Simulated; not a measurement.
# Bands, cutoff and cost in G0W0 for MgF2 (Sellaite)

How do accuracy and time trade against each other in G0W0 on MgF2 (Sellaite)?

Method: G0W0 on PBE, plane waves, PAW.

This is a report of a sequence of runs, with most program output left out.

### Step 1. Starting point

It takes space group P4_2/mnm (No. 136, tetragonal). Conventional cell: a = 4.625 Å, b = 4.625 Å, c = 3.052 Å, α = 90.00°, β = 90.00°, γ = 90.00°. Nearest to Mg lie 6 F at 1.98 to 2.00 Å. Nearest to F lie 3 Mg at 1.98 to 2.00 Å. Farther neighbours and most contacts between anions are not listed.

The cell and positions come from the Crystallography Open Database and are kept as given unless a step says otherwise.

### Step 2. 171 empty bands, screening to 110 eV

Now the one-shot GW correction: screening in the RPA, then the self-energy of the levels asked for. This step takes hard PAW files.

Input file input.yaml:

```yaml
crystal:
  lattice:
    - [4.625, 0.0, 0.0]
    - [0.0, 4.625, 0.0]
    - [0.0, 0.0, 3.052]
  atoms:
    - { symbol: Mg, position: [0.0, 0.0, 0.0] }
    - { symbol: Mg, position: [0.5, 0.5, 0.5] }
    - { symbol: F, position: [0.303, 0.303, 0.0] }
    - { symbol: F, position: [0.197, 0.803, 0.5] }
    - { symbol: F, position: [0.697, 0.697, 0.0] }
    - { symbol: F, position: [0.803, 0.197, 0.5] }
kpoints:
  mp_grid: { grid: [4, 4, 6] }
hamiltonian:
  xc: pbe
  pseudopotentials: { kind: paw, source: dft }
scf:
  occupations: { method: fixed }
gw:
  n_empty_bands: 171
  ecut_chi: 110.0
  qp_bands: [v2, c2]
  qp_kpoints: band_edges
  screening: { model: contour_deformation }
```

Command:

```console
$ dft run input.yaml --threads 4 --pin off --max-ram 138240MiB --backend cuda --events-out ev --progress --plain --runs-dir out --devices 1 --max-vram 26GiB
```

Wall time 21 s (1 × NVIDIA H100 80GB HBM3 (shared by 3 runs) with 4 threads of AMD EPYC 7R13 (Zen 3), shared host); peak memory 1.6 GiB; 33 s of CPU time.

This step gave:

- bands summed: 195
- RPA ε∞ on this mesh (eigenvalues): 1.935, 1.935, 1.965
- plane waves in the screening matrix: 177
- q-points in the mesh: 96
- G0W0 gap on the mesh: 11.21 eV
- k of the valence top: 0, 0, 0
- k of the conduction bottom: 0, 0, 0
- starting gap on the mesh: 7.123 eV
- Z at the valence top: 0.8191
- Z at the conduction bottom: 0.8948
- least direct G0W0 gap on the computed points: 11.21 eV

The gap on the mesh goes from 7.12 eV to 11.21 eV, a correction of +4.08 eV. Between the two edge states, bare exchange in place of the xc potential would open the gap by 12.65 eV, and correlation takes back 8.57 eV.

### Step 3. 388 empty bands, screening to 190 eV

Another rung: the empty bands reach about as high as the screening cutoff, so the two stay in balance.

Edit input.yaml of step 2 so:

```diff
@@ -20,4 +20,4 @@
 gw:
-  n_empty_bands: 171
-  ecut_chi: 110.0
+  n_empty_bands: 388
+  ecut_chi: 190.0
   qp_bands: [v2, c2]
```

Elapsed: 35 s, on 1 × NVIDIA H100 80GB HBM3 (shared by 3 runs) with 4 threads; peak memory 2.6 GiB; 59 s of CPU time.

This step gave:

```yaml
bands_summed: 412
rpa_eps_infinity_on_this_mesh_eigenvalues: 1.932, 1.932, 1.963
plane_waves_in_the_screening_matrix: 383
q_points_in_the_mesh: 96
g0w0_gap_on_the_mesh: 11.44 eV
k_of_the_valence_top: 0, 0, 0
k_of_the_conduction_bottom: 0, 0, 0
starting_gap_on_the_mesh: 7.123 eV
z_at_the_valence_top: 0.8146
z_at_the_conduction_bottom: 0.8935
least_direct_g0w0_gap_on_the_computed_points: 11.44 eV
```

Against the run with 4×4×6 mesh, 171 empty bands, screening to 110 eV, hard PAW files, the gap moves by +0.23 eV.

### Step 4. 657 empty bands, screening to 270 eV

Edit input.yaml of step 3 so:

```diff
@@ -20,4 +20,4 @@
 gw:
-  n_empty_bands: 388
-  ecut_chi: 190.0
+  n_empty_bands: 657
+  ecut_chi: 270.0
   qp_bands: [v2, c2]
```

Wall time 63 s (1 × NVIDIA H100 80GB HBM3 (shared by 3 runs) with 4 threads); peak memory 4.5 GiB.

Numbers from this step:

| Item | Value |
| --- | --- |
| bands summed | 681 |
| RPA ε∞ on this mesh (eigenvalues) | 1.928, 1.928, 1.960 |
| plane waves in the screening matrix | 665 |
| G0W0 gap on the mesh | 11.61 eV |
| k of the valence top | 0, 0, 0 |
| k of the conduction bottom | 0, 0, 0 |
| starting gap on the mesh | 7.123 eV |
| least direct G0W0 gap on the computed points | 11.61 eV |

Against the run with 4×4×6 mesh, 388 empty bands, screening to 190 eV, hard PAW files, the gap moves by +0.17 eV.

### Step 5. 1098 empty bands, screening to 380 eV

Edit input.yaml of step 4 so:

```diff
@@ -20,4 +20,4 @@
 gw:
-  n_empty_bands: 657
-  ecut_chi: 270.0
+  n_empty_bands: 1098
+  ecut_chi: 380
   qp_bands: [v2, c2]
```

The job ended after 2.8 min (1 × NVIDIA H100 80GB HBM3 (shared by 3 runs) with 4 threads; peak memory 8.8 GiB).

This step gave:

```yaml
bands_summed: 1122
rpa_eps_infinity_on_this_mesh_eigenvalues: 1.927, 1.927, 1.958
plane_waves_in_the_screening_matrix: 1089
g0w0_gap_on_the_mesh: 11.75 eV
k_of_the_valence_top: 0, 0, 0
k_of_the_conduction_bottom: 0, 0, 0
starting_gap_on_the_mesh: 7.123 eV
least_direct_g0w0_gap_on_the_computed_points: 11.75 eV
```

Against the run with 4×4×6 mesh, 657 empty bands, screening to 270 eV, hard PAW files, the gap moves by +0.14 eV.

### Step 6. Changing the k mesh: 6×6×8 mesh, 171 empty bands, screening to 110 eV, hard PAW files

Only the mesh changes. It samples the long-range screening, which converges on its own terms. Bands and cutoff differ from the step before, so it is read against an earlier run that matches them.

Edit input.yaml of step 5 so:

```diff
@@ -13,3 +13,3 @@
 kpoints:
-  mp_grid: { grid: [4, 4, 6] }
+  mp_grid: { grid: [6, 6, 8] }
 hamiltonian:
@@ -20,4 +20,4 @@
 gw:
-  n_empty_bands: 1098
-  ecut_chi: 380
+  n_empty_bands: 171
+  ecut_chi: 110.0
   qp_bands: [v2, c2]
```

Run time: 1.7 min. Hardware: 1 × NVIDIA H100 80GB HBM3 (shared by 3 runs) with 4 threads; peak memory 2.3 GiB.

This step gave:

```yaml
bands_summed: 195
rpa_eps_infinity_on_this_mesh_eigenvalues: 1.935, 1.935, 1.965
plane_waves_in_the_screening_matrix: 177
g0w0_gap_on_the_mesh: 11.20 eV
k_of_the_valence_top: 0, 0, 0
k_of_the_conduction_bottom: 0, 0, 0
starting_gap_on_the_mesh: 7.123 eV
least_direct_g0w0_gap_on_the_computed_points: 11.20 eV
```

Against the run with 4×4×6 mesh, 171 empty bands, screening to 110 eV, hard PAW files, the gap moves by −0.005 eV.

### Step 7. The runs together

Times are wall times on 1 × NVIDIA H100 80GB HBM3 (shared by 3 runs) with 4 threads of AMD EPYC 7R13 (Zen 3), shared host, good to a factor of about two.

| mesh | files | frequency | bands summed | cutoff (eV) | start (eV) | G0W0 (eV) | time | host memory (GiB) |
| --- | --- | --- | --- | --- | --- | --- | --- | --- |
| 4×4×6 | hard PAW | contour deformation | 195 | 110 | 7.123 | 11.205 | 21 s | 1.6 |
| 4×4×6 | hard PAW | contour deformation | 412 | 190 | 7.123 | 11.439 | 35 s | 2.6 |
| 4×4×6 | hard PAW | contour deformation | 681 | 270 | 7.123 | 11.614 | 63 s | 4.5 |
| 4×4×6 | hard PAW | contour deformation | 1122 | 380 | 7.123 | 11.752 | 2.8 min | 8.8 |
| 6×6×8 | hard PAW | contour deformation | 195 | 110 | 7.123 | 11.200 | 1.7 min | 2.3 |

How the two edges are built up, in eV (the quasiparticle level is the starting level plus Σx plus Σc less Vxc):

| run | edge | start | Σx | Σc | Vxc | Z | QP |
| --- | --- | --- | --- | --- | --- | --- | --- |
| 195 bands | valence top | 2.38 | -32.47 | 5.43 | -24.42 | 0.82 | -0.24 |
| 195 bands | conduction bottom | 9.50 | -7.40 | -3.14 | -12.00 | 0.89 | 10.96 |
| 412 bands | valence top | 2.38 | -32.47 | 5.20 | -24.42 | 0.81 | -0.47 |
| 412 bands | conduction bottom | 9.50 | -7.40 | -3.13 | -12.00 | 0.89 | 10.97 |
| 681 bands | valence top | 2.38 | -32.47 | 5.00 | -24.42 | 0.81 | -0.67 |
| 681 bands | conduction bottom | 9.50 | -7.40 | -3.16 | -12.00 | 0.89 | 10.94 |
| 1122 bands | valence top | 2.38 | -32.47 | 4.82 | -24.42 | 0.81 | -0.85 |
| 1122 bands | conduction bottom | 9.50 | -7.40 | -3.20 | -12.00 | 0.89 | 10.90 |

### Step 8. What came out

```
195 bands, 110 eV                   : 11.205 eV
412 bands, 190 eV                   : 11.439 eV
681 bands, 270 eV                   : 11.614 eV
1122 bands, 380 eV                  : 11.752 eV
estimated limit in bands and cutoff : 11.96 eV
mesh and start                      : 4×4×6, PBE
```

A line in one over the bands through the two highest rungs gives 11.96 eV, +0.21 eV from the top rung; the pair below gives 11.88 eV, so the estimate is still climbing. The rungs stand 0.76 eV (195 bands), 0.53 eV (412 bands), 0.35 eV (681 bands) and 0.21 eV (1122 bands) from it. From 195 to 1122 bands the gap moves by +0.55 eV while the time grows 7.9-fold. Σc changes by −0.61 eV at the valence top and −0.06 eV at the conduction bottom, so the valence edge carries most of the change. On the 6×6×8 mesh in place of 4×4×6 the gap differs by −0.005 eV, of which +0.00 eV is already in the start. Gaps are over the mesh's points; an edge off the mesh would be missed.

[Paths, hosts, dates, memory and timing lines, banners, echoed tables and standing remarks are left out of the program output.]

[Logs are printed without paths, hosts, clocks, repeated set-up lines and the standing remarks that a program may print on its own settings, such as how far it seeks lower states.]

[Runs of the session that timed out or met a known fault of the program may be left out.]

[Cells called generated may have been cut or substituted from an entry of the Crystallography Open Database or the Materials Project.]

[Hosts, paths, dates, database ids (printed as entryN), source tags and the programs' standing remarks are cut or masked in the printed files.]
